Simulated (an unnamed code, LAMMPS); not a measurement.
# Mg2+ triflate in trimethyl phosphate and diglyme at 440 K (131 atoms): cheaper and dearer calculations compared

Aim: see how far forces, energy, pressure and gap of Mg2+ triflate in trimethyl phosphate and diglyme at 440 K (131 atoms) move when the settings change, and what each change costs. A setting counts as converged where the r.m.s. difference of forces stays under 1 % of the r.m.s. force.

Calculated with the unnamed code; Kohn-Sham DFT, PBE+D3(BJ), PAW (set soft_2), plane waves.

This is a report of a sequence of runs, with most program output left out.

## Step 1: The starting structure

The cell holds 131 atoms: 26 C, 28 O, 64 H, 4 P, 2 S, 6 F and 1 Mg. Its edges and angles: a = 11.943 Å, b = 11.943 Å, c = 11.943 Å, α = 90.0°, β = 90.0°, γ = 90.0°. 4 trimethyl phosphate, 2 diglyme, 1 Mg2+, 2 triflate placed at random, at 1.12 g/cm³; overlaps pushed apart, then 10 ps at 550 K with divalent ions of Li, Roberts, Chakravorty and Merz (J. Chem. Theory Comput. 9, 2733 (2013)); MMFF94 bonds, angles, torsions, charges and radii (Halgren, J. Comput. Chem. 17, 490 (1996)) in harmonic and 12-6 forms; charges of ions scaled by 0.8. Snapshot after 30 ps at 440 K and fixed volume.

What the set-up can't give: The network of contacts between molecules at the start is that of the classical potential that made the cell, and needn't be the one that DFT or experiment would give. The density was typed from a rule of thumb and may lie off the real one at this temperature. The Brillouin zone is sampled at Γ only, in a cell whose shortest periodic width is 12 Å.

## Step 2: How the cell was made

A classical potential supplies the starting structure, since it reaches far longer times than DFT.

This step: classical MD, divalent ions of Li, Roberts, Chakravorty and Merz (J. Chem. Theory Comput. 9, 2733 (2013)); MMFF94 bonds, angles, torsions, charges and radii (Halgren, J. Comput. Chem. 17, 490 (1996)) in harmonic and 12-6 forms; charges of ions scaled by 0.8 (LAMMPS 22 Jul 2025 - Update 4).

in.lmp

```
# Mg2+ triflate in trimethyl phosphate and diglyme
units real
atom_style full
boundary p p p
bond_style harmonic
angle_style harmonic
dihedral_style opls
improper_style harmonic
special_bonds lj 0 0 0.5 coul 0 0 0.75
read_data data.lmp
neigh_modify delay 0 every 1 check yes one 4000
comm_modify cutoff 12.0
timestep 0.5
thermo_style custom step time temp pe press density
thermo_modify norm yes
# push overlapping molecules apart
pair_style soft 2.6
pair_coeff * * 0.0
variable a equal ramp(1,60)
fix ad all adapt 1 pair soft a * * v_a
velocity all create 550 82305 mom yes dist gaussian
fix lim all nve/limit 0.03
fix lan all langevin 550 550 50 82306 zero yes
thermo 1000
run 3000 post no
unfix ad
pair_style lj/cut/coul/long 9.0
pair_modify mix arithmetic tail yes
pair_coeff 1 1 0.0678 3.3680   # C
pair_coeff 2 2 0.0763 3.0430   # O
pair_coeff 3 3 0.0216 2.5400   # H
pair_coeff 4 4 0.2596 3.1940   # P
pair_coeff 5 5 0.0763 3.0960   # O
pair_coeff 6 6 0.2681 3.4180   # S
# [... 20 lines left out ...]
compute msd all msd com yes
thermo 7500
fix md all nvt temp 440 440 100
run 30000 post no
print "== T440: mean square displacement over the hold $(c_msd[4]:%.2f) A^2"
unfix md
uncompute msd
write_dump all custom T440.dump id type xs ys zs modify sort id
```

Launch:

```
lmp -in in.lmp -log none -nocite
```

The input also reads data.lmp (atoms, bonds and types; not printed here).

## Step 3: Plane-wave single point

This run is the reference for what follows, at a cutoff of 420 eV.

input.yaml

```yaml
crystal:
  lattice:
    - [11.9432, 0.0, 0.0]
    - [0.0, 11.9432, 0.0]
    - [0.0, 0.0, 11.9432]
  atoms:
    - { symbol: C, position: [0.26235, 0.36982, 0.24394] }
    - { symbol: O, position: [0.29163, 0.28236, 0.1719] }
    - { symbol: C, position: [0.41279, 0.28406, 0.18667] }
    - { symbol: C, position: [0.47478, 0.38395, 0.14673] }
    - { symbol: O, position: [0.47617, 0.47337, 0.23271] }
    - { symbol: C, position: [0.53754, 0.56958, 0.18448] }
    - { symbol: C, position: [0.54009, 0.66714, 0.26851] }
    - { symbol: O, position: [0.60073, 0.62481, 0.36044] }
    - { symbol: C, position: [0.59839, 0.68972, 0.46188] }
    - { symbol: H, position: [0.32054, 0.38321, 0.31101] }
    - { symbol: H, position: [0.18823, 0.35003, 0.28712] }
    - { symbol: H, position: [0.25222, 0.44522, 0.19491] }
    - { symbol: H, position: [0.43878, 0.27085, 0.27193] }
    - { symbol: H, position: [0.44477, 0.21165, 0.1395] }
    - { symbol: H, position: [0.55038, 0.35369, 0.12739] }
    - { symbol: H, position: [0.43374, 0.42143, 0.07566] }
    - { symbol: H, position: [0.48571, 0.60164, 0.1197] }
    - { symbol: H, position: [0.62538, 0.54959, 0.16315] }
    - { symbol: H, position: [0.59123, 0.73242, 0.24571] }
    - { symbol: H, position: [0.45296, 0.69089, 0.30334] }
    - { symbol: H, position: [0.63385, 0.77579, 0.45461] }
    - { symbol: H, position: [0.65284, 0.6491, 0.52006] }
    - { symbol: H, position: [0.51217, 0.68375, 0.49062] }
    - { symbol: C, position: [0.112, 0.97201, 0.93708] }
    - { symbol: O, position: [0.07378, 0.05467, 0.00894] }
    - { symbol: C, position: [0.95648, 0.05996, 0.01284] }
    - { symbol: C, position: [0.89323, 0.05428, 0.90673] }
    - { symbol: O, position: [0.86336, 0.16236, 0.85661] }
    - { symbol: C, position: [0.81038, 0.13808, 0.75367] }
    - { symbol: C, position: [0.75662, 0.24202, 0.71388] }
    - { symbol: O, position: [0.70616, 0.2342, 0.60352] }
    - { symbol: C, position: [0.58874, 0.23476, 0.62395] }
    [... 93 atom lines left out ...]
    - { symbol: O, position: [0.1208, 0.95519, 0.31525] }
    - { symbol: C, position: [0.98851, 0.08103, 0.43274] }
    - { symbol: F, position: [0.89459, 0.03576, 0.38688] }
    - { symbol: F, position: [0.96545, 0.18842, 0.45872] }
    - { symbol: F, position: [0.00254, 0.02348, 0.52858] }
    - { symbol: Mg, position: [0.18636, 0.15621, 0.10219] }
kpoints:
  mp_grid: { grid: [1, 1, 1] }
hamiltonian:
  xc: pbe
  dispersion: d3bj
scf:
  occupations: { method: fermi_dirac, width: 0.05 }
output:
  forces: true
  stress: true
  populations: true
  dos:
    method: { smearing: { sigma: 0.15 } }
    de: 0.1
    projected: { site_lists: { C: [C], F: [F], H: [H], Mg: [Mg], O: [O] } }
  eigenvalues: true
  write_density: true
  write_potential: true
  volumetric_format: npy
  elf: true
```

Launch:

```
dft run input.yaml --threads 4 --pin off --max-ram 8192MiB --backend cpu --events-out ev --progress --plain --runs-dir out
```

The job ended after 24 s (4 threads of Arm Neoverse V2, shared host; peak memory 2 GiB; 93 s of CPU time).

The program notes that the exchange-correlation potential is rough where the density is thin.

Read from the output:

```yaml
free_energy: -35029.3098 eV
free_energy_per_atom: -267.3993 eV/atom
scf_cycles: 11
pressure: 1.198 GPa
r_m_s_force_component: 1.056 eV/Å
longest_force: 5.088 eV/Å
fermi_energy: 1.332 eV
spacing_of_highest_filled_and_lowest_empty_level: 4.321 eV
spilling_of_the_projection: 0.01586
```

The r.m.s. force component of 1.1 eV/Å and the pressure of 1.2 GPa set the scale for the differences below.

## Step 4: RPW86 exchange with PBE correlation+rVV10

The model changes to rPW86 exchange with PBE correlation+rVV10: the semilocal functional is swapped along with the treatment of dispersion, so the differences belong to both.

This step: Kohn-Sham DFT, rPW86 exchange with PBE correlation+rVV10, PAW (set soft_2), plane waves (unnamed code).

Edit input.yaml of step 3 so:

```diff
@@ -10,4 +10,4 @@
 hamiltonian:
-  xc: pbe
-  dispersion: d3bj
+  xc: { exchange: rpw86, correlation: pbe }
+  dispersion: rvv10
 scf:
@@ -23,5 +23 @@
   eigenvalues: true
-  write_density: true
-  write_potential: true
-  volumetric_format: npy
-  elf: true
```

Run time: 37 s. Hardware: 4 threads; peak memory 2.6 GiB; 2.4 min of CPU time.

Keys that differ from the reference: hamiltonian.dispersion = "rvv10", hamiltonian.xc removed, hamiltonian.xc.correlation = "pbe" and hamiltonian.xc.exchange = "rpw86".

Forces differ from the reference by 133 meV/Å r.m.s., 13 % of their size; the pressure by +0.66 GPa and the gap by -0.18 eV. It took 37 s and 11 cycles; the reference's time can't be set against it, since the two runs asked for unlike analyses.

## Step 5: Support functions low

With localised support functions most steps grow linearly with size, though the diagonalisation grows faster unless the density matrix is cut; this run measures error and cost at this size.

This step: Kohn-Sham DFT, PBE+D3(BJ), PAW (set soft_2), localised support functions (low) (unnamed code).

input.yaml, the sections that differ from step 4:

```yaml
hamiltonian:
  xc: pbe
  dispersion: d3bj
scf:
  occupations: { method: fermi_dirac, width: 0.05 }
  eigensolver: { kind: { support_functions: { accuracy: low } } }
  max_iter: 150
output:
  forces: true
  stress: true
  populations: true
  dos:
    method: { smearing: { sigma: 0.1 } }
    de: 0.1
    projected: { site_lists: { C: [C], F: [F], H: [H], Mg: [Mg], O: [O] } }
  eigenvalues: true
# crystal, kpoints: as in step 4
```

The job ended after 3.1 min (4 threads; peak memory 3.6 GiB; 12 min of CPU time).

The program notes that the band table was not solved further than the SCF left it and it switched symmetry off.

Keys that differ from the reference: support_functions.accuracy = "low" and scf.max_iter = 150.

Forces differ from the reference by 5.4 meV/Å r.m.s., 0.51 % of their size, within a tolerance of 1 %; the energy by -4.5 meV/atom and the pressure by -0.022 GPa. It took 3.1 min and 16 cycles; the reference's time can't be set against it, since the two runs asked for unlike analyses.

## Step 6: Cutoff 500 eV

A higher cutoff tests whether the basis of the reference is converged. It goes from 420 to 500 eV.

This step: Kohn-Sham DFT, PBE+D3(BJ), PAW (set soft_2), plane waves (unnamed code).

input.yaml, the sections that differ from step 5:

```yaml
scf:
  occupations: { method: fermi_dirac, width: 0.05 }
output:
  forces: true
  stress: true
  populations: true
  dos:
    method: { smearing: { sigma: 0.15 } }
    de: 0.1
    projected: { site_lists: { C: [C], F: [F], H: [H], Mg: [Mg], O: [O] } }
  eigenvalues: true
basis:
  ecutwfc: "500 eV"
# crystal, kpoints, hamiltonian: as in step 5
```

Elapsed: 29 s, on 4 threads; peak memory 2.6 GiB.

Forces differ from the reference by 4.0 meV/Å r.m.s., 0.38 % of their size, within a tolerance of 1 %; the energy by -2.9 meV/atom.

## Step 7: Functional RPBE+D3(BJ)

This functional strengthens the gradient correction of exchange, which tends to weaken binding against PBE. Besides, the parameters of the dispersion term change with the functional.

This step: Kohn-Sham DFT, RPBE+D3(BJ), PAW (set soft_2), plane waves (unnamed code).

input.yaml, the sections that differ from step 6:

```yaml
hamiltonian:
  xc: rpbe
  dispersion: d3bj
output:
  forces: true
  stress: true
  populations: true
  dos:
    method: { smearing: { sigma: 0.08 } }
    de: 0.1
    projected: { site_lists: { C: [C], F: [F], H: [H], Mg: [Mg], O: [O] } }
  eigenvalues: true
# crystal, kpoints, scf: as in step 6
# basis: removed
```

Run time: 25 s. Hardware: 4 threads; peak memory 2 GiB.

Forces differ from the reference by 85 meV/Å r.m.s., 8.0 % of their size; the pressure by +0.27 GPa and the gap by -0.064 eV.

## Step 8: Another setting: scf.convergence.dr2_threshold = 1e-11

Changed here: scf.convergence.dr2_threshold = 1e-11.

This step: Kohn-Sham DFT, PBE+D3(BJ), PAW (set soft_2), plane waves (unnamed code).

input.yaml, the sections that differ from step 7:

```yaml
hamiltonian:
  xc: pbe
  dispersion: d3bj
scf:
  occupations: { method: fermi_dirac, width: 0.05 }
  convergence: { dr2_threshold: 1.0e-11 }
output:
  forces: true
  stress: true
  populations: true
  dos:
    method: { smearing: { sigma: 0.1 } }
    de: 0.1
    projected: { site_lists: { C: [C], F: [F], H: [H], Mg: [Mg], O: [O] } }
  eigenvalues: true
# crystal, kpoints: as in step 7
```

Wall time 28 s (4 threads); peak memory 2 GiB; 1.8 min of CPU time.

Forces differ from the reference by 0.011 meV/Å r.m.s., 0.001 % of their size, well within a tolerance of 1 %.

## Step 9: The ladder side by side

Each row is set against the plane-wave reference (Kohn-Sham DFT, PBE+D3(BJ), PAW (set soft_2), plane waves; r.m.s. force component 1.06 eV/Å). Energies are set beside the reference only for runs with its functional, potentials and electron count. The program adds a Pulay correction for the finite basis to its stress, so pressure follows the cutoff otherwise than in a code without one. Times are for 4 threads of Arm Neoverse V2, shared host. The reference's time includes ELF and grids, which some other runs skip.

| run | Δ force, r.m.s. (meV/Å) | share of r.m.s. force (%) | Δ energy (meV/atom) | Δ pressure (GPa) | Δ gap (eV) | cycles | time | host memory (GiB) |
| --- | --- | --- | --- | --- | --- | --- | --- | --- |
| reference | - | - | - | - | - | 11 | 24 s | 2.0 |
| rPW86 exchange with PBE correlation+rVV10 | 133 | 12.6 | - | 0.662 | -0.181 | 11 | 37 s | 2.6 |
| support functions low | 5.41 | 0.512 | -4.47 | -0.0216 | -3.0e-4 | 16 | 3.1 min | 3.6 |
| cutoff 500 eV | 4.04 | 0.382 | -2.94 | -0.0134 | 0.0011 | 11 | 29 s | 2.6 |
| functional RPBE+D3(BJ) | 84.9 | 8.04 | - | 0.272 | -0.064 | 11 | 25 s | 2.0 |
| scf.convergence.dr2_threshold = 1e-11 | 0.011 | 0.001 | 0 | 0 | 0 | 16 | 28 s | 2.0 |

## Step 10: The reference in detail

The comparisons rest on this run, so its electronic structure is set out here.

Neighbours are counted within 1.34 Å (H-C), 1.73 Å (O-C), 2.08 Å (O-P), 1.88 Å (O-S), 2.62 Å (O-Mg), 1.85 Å (C-C), 1.62 Å (C-F), 2.21 Å (C-S).

Length of the force by element and coordination:

| element | coordination | atoms | mean length of the force (eV/Å) | spread | least | most |
| --- | --- | --- | --- | --- | --- | --- |
| C | all | 26 | 2.24 | 1.03 | 0.863 | 5.09 |
| F | all | 6 | 0.600 | 0.261 | 0.117 | 1.01 |
| H | all | 64 | 1.23 | 0.769 | 0.179 | 4.34 |
| Mg | all | 1 | 0.690 | 0 | 0.690 | 0.690 |
| O | all | 28 | 1.65 | 0.771 | 0.414 | 3.58 |
| O | 1 | 6 | 1.53 | 0.640 | 0.598 | 2.58 |
| O | 2 | 20 | 1.65 | 0.812 | 0.414 | 3.58 |
| O | 3 | 2 | 1.95 | 0.610 | 1.34 | 2.56 |
| P | all | 4 | 2.62 | 0.288 | 2.34 | 3.06 |
| S | all | 2 | 3.29 | 0.0861 | 3.20 | 3.37 |

Löwdin charges by element and coordination (they lack the spilled electrons, 0.051 e an atom on average):

| element | coordination | atoms | mean charge (e) | spread | least | most |
| --- | --- | --- | --- | --- | --- | --- |
| C | all | 26 | -0.111 | 0.233 | -0.251 | 0.666 |
| F | all | 6 | -0.222 | 0.0221 | -0.254 | -0.184 |
| H | all | 64 | 0.199 | 0.0215 | 0.148 | 0.240 |
| Mg | all | 1 | 1.62 | 0 | 1.62 | 1.62 |
| O | all | 28 | -0.594 | 0.178 | -0.871 | -0.335 |
| O | 1 | 6 | -0.782 | 0.0208 | -0.816 | -0.760 |
| O | 2 | 20 | -0.559 | 0.165 | -0.871 | -0.335 |
| O | 3 | 2 | -0.373 | 0.0085 | -0.382 | -0.365 |
| P | all | 4 | 2.13 | 0.0313 | 2.08 | 2.16 |
| S | all | 2 | 2.32 | 0.0246 | 2.30 | 2.35 |

Density of states as counts of states in windows of 1 eV (from the Fermi level), total and the larger projections:

| from (eV) | to (eV) | total | O p | C p | H s | F p |
| --- | --- | --- | --- | --- | --- | --- |
| -14 | -13 | 9.1 | 1.4 | 0.6 | 2.5 | 0.0 |
| -13 | -12 | 7.1 | 0.5 | 1.4 | 0.9 | 1.6 |
| -12 | -11 | 21.0 | 2.9 | 4.4 | 3.1 | 5.0 |
| -11 | -10 | 11.5 | 4.5 | 2.5 | 0.9 | 1.1 |
| -10 | -9 | 25.9 | 9.5 | 9.3 | 3.5 | 0.2 |
| -9 | -8 | 39.1 | 13.8 | 13.6 | 5.5 | 2.8 |
| -8 | -7 | 49.7 | 15.1 | 15.2 | 6.8 | 8.8 |
| -7 | -6 | 29.4 | 5.1 | 8.3 | 4.5 | 10.0 |
| -6 | -5 | 37.3 | 18.3 | 9.1 | 6.4 | 0.5 |
| -5 | -4 | 43.9 | 28.4 | 6.6 | 5.9 | 0.6 |
| -4 | -3 | 24.2 | 18.9 | 1.8 | 2.1 | 0.3 |
| -3 | -2 | 11.9 | 9.7 | 0.6 | 1.3 | 0.0 |
| -2 | -1 | 0.1 | 0.1 | 0.0 | 0.0 | 0.0 |
| -1 | 1 | 0.0 | 0.0 | 0.0 | 0.0 | 0.0 |
| 1 | 2 | 0.2 | 0.0 | 0.0 | 0.1 | 0.0 |
| 2 | 3 | 16.2 | 1.1 | 2.9 | 3.3 | 0.2 |
| 3 | 4 | 29.2 | 2.0 | 5.6 | 5.5 | 0.7 |
| 4 | 5 | 37.9 | 2.9 | 7.0 | 7.0 | 0.4 |

Between -26 and -14 eV lie 90 more states.

The stored curve holds about 400 of the 420 electrons; the rest, give or take the few that broadening carries across the Fermi level, lie in deeper levels below its range.

Not all projections were asked for or kept, so they needn't add up to the total.

The levels nearest the highest filled one (over half full), pooled over k-points and spins:

| level less the highest filled one (eV) | occupation |
| --- | --- |
| -0.670 | 2 |
| -0.619 | 2 |
| -0.565 | 2 |
| -0.434 | 2 |
| -0.387 | 2 |
| 0 | 2 |
| 4.32 | 0 |
| 4.54 | 0 |
| 4.78 | 0 |
| 4.86 | 0 |
| 4.92 | 0 |
| 4.98 | 0 |

ELF in the ac plane at fractional y = 0.071, with atoms of O and C and H and F and S within 0.2 Å of it. It is the smooth field of the valence electrons, not physical close to the nuclei.

Ten even steps from '0' (0.00 × 1e-1) to '9' (9.97 × 1e-1), each cell a mean:
```
5677620011100134210000000013457875
1233200001001577641000000014654674
0001210000002678753000000002442464
1014410000001356642000012100134665
0001000000010001210000279985211122
0000001002566410000000399998532000
0000011005777851001200169997688620
0000010016877851015630013433699830
1100000004777630015630000001364100
5531000001233200001100000000000024
7752000000000000000000000000000257
7630013431000000000000000000000146
5420157874000001231000000000222235
4764467886101222343100000003576651
8985477775016887422100000013687765
4761046552039999620000000002578742
1344343210016997400000000000245310
1345531000100121000000100000011000
2455531026653100011000000000000000
0234310268886311366300123200000000
0000000278886311588610378710001110
1145300147775101588610489710013553
4578830002221000356400266200014664
7757840000000000001000010000014422
```
Columns run along a (11.9 Å), rows up along c (11.9 Å). Atoms in or near the plane, at fractional coordinates: O at (0.07, 0.01), C at (0.96, 0.01), C at (0.89, 0.91), H at (0.75, 0.76), H at (0.40, 0.34), F at (0.34, 0.70), S at (0.11, 0.34), C at (0.99, 0.43).

Valence density in the ac plane at fractional y = 0.071, with atoms of O and C and H and F and S within 0.2 Å of it. It is the smooth field of the valence electrons, not physical close to the nuclei.

Values in units of 1e0 e/Å³, 13 rows by 16 columns, each cell a mean:
```
0.8 1.6 0.3 0.1 0.1 0.0 0.1 0.2 0.0 0.0 0.0 0.0 0.1 0.4 1.4 1.1
0.1 0.1 0.1 0.0 0.0 0.1 0.3 0.4 0.1 0.0 0.0 0.0 0.1 0.6 1.3 0.5
0.0 0.0 0.0 0.0 0.1 0.2 0.1 0.1 0.0 0.0 0.0 0.2 0.6 0.3 0.2 0.1
0.0 0.0 0.0 0.1 0.8 5.9 1.2 0.0 0.0 0.0 0.0 0.3 0.7 0.4 0.2 0.0
0.0 0.0 0.0 0.0 0.4 2.4 0.5 0.0 0.0 0.0 0.0 0.0 0.0 0.1 0.1 0.0
0.8 0.1 0.0 0.0 0.0 0.0 0.0 0.0 0.0 0.0 0.0 0.0 0.0 0.0 0.0 0.5
1.4 0.2 0.1 0.3 0.1 0.0 0.0 0.0 0.0 0.0 0.0 0.0 0.0 0.0 0.2 1.0
1.4 0.8 1.1 2.1 0.4 0.1 0.3 0.2 0.0 0.0 0.0 0.0 0.0 0.6 2.6 1.5
0.5 0.8 0.9 0.6 0.1 0.2 1.1 0.3 0.0 0.0 0.0 0.0 0.0 0.3 1.4 0.4
0.2 0.7 0.5 0.1 0.1 0.1 0.1 0.1 0.0 0.0 0.0 0.0 0.0 0.0 0.0 0.0
0.1 0.2 0.1 0.2 1.4 1.0 0.1 0.1 0.2 0.1 0.0 0.0 0.0 0.0 0.0 0.0
0.1 0.2 0.1 0.2 1.1 0.8 0.1 0.2 0.6 0.2 0.1 0.1 0.0 0.0 0.1 0.3
1.8 3.8 0.5 0.1 0.1 0.0 0.0 0.0 0.1 0.0 0.0 0.0 0.0 0.1 0.7 1.6
```
Columns run along a (11.9 Å), rows up along c (11.9 Å). Atoms in or near the plane, at fractional coordinates: O at (0.07, 0.01), C at (0.96, 0.01), C at (0.89, 0.91), H at (0.75, 0.76), H at (0.40, 0.34), F at (0.34, 0.70), S at (0.11, 0.34), C at (0.99, 0.43).

Mean Löwdin charges: C -0.11, F -0.22, H +0.20, Mg +1.62, O -0.59, P +2.13 e (they miss 1.6 % of the electrons, so they add up to more than the cell's charge).

(Continued in part 2 of 2.)

[Logs are printed without paths, hosts, clocks, repeated set-up lines and the standing remarks that a program may print on its own settings, such as how far it seeks lower states.]

[Hosts, paths, dates, database ids (printed as entryN), source tags and the programs' standing remarks are cut or masked in the printed files.]

[The MMFF94 radii named for the starting cell were scaled by 0.96; in molecules described by MMFF94, hydrogen bound to N, O or S took a small fixed 12-6 site in their place.]
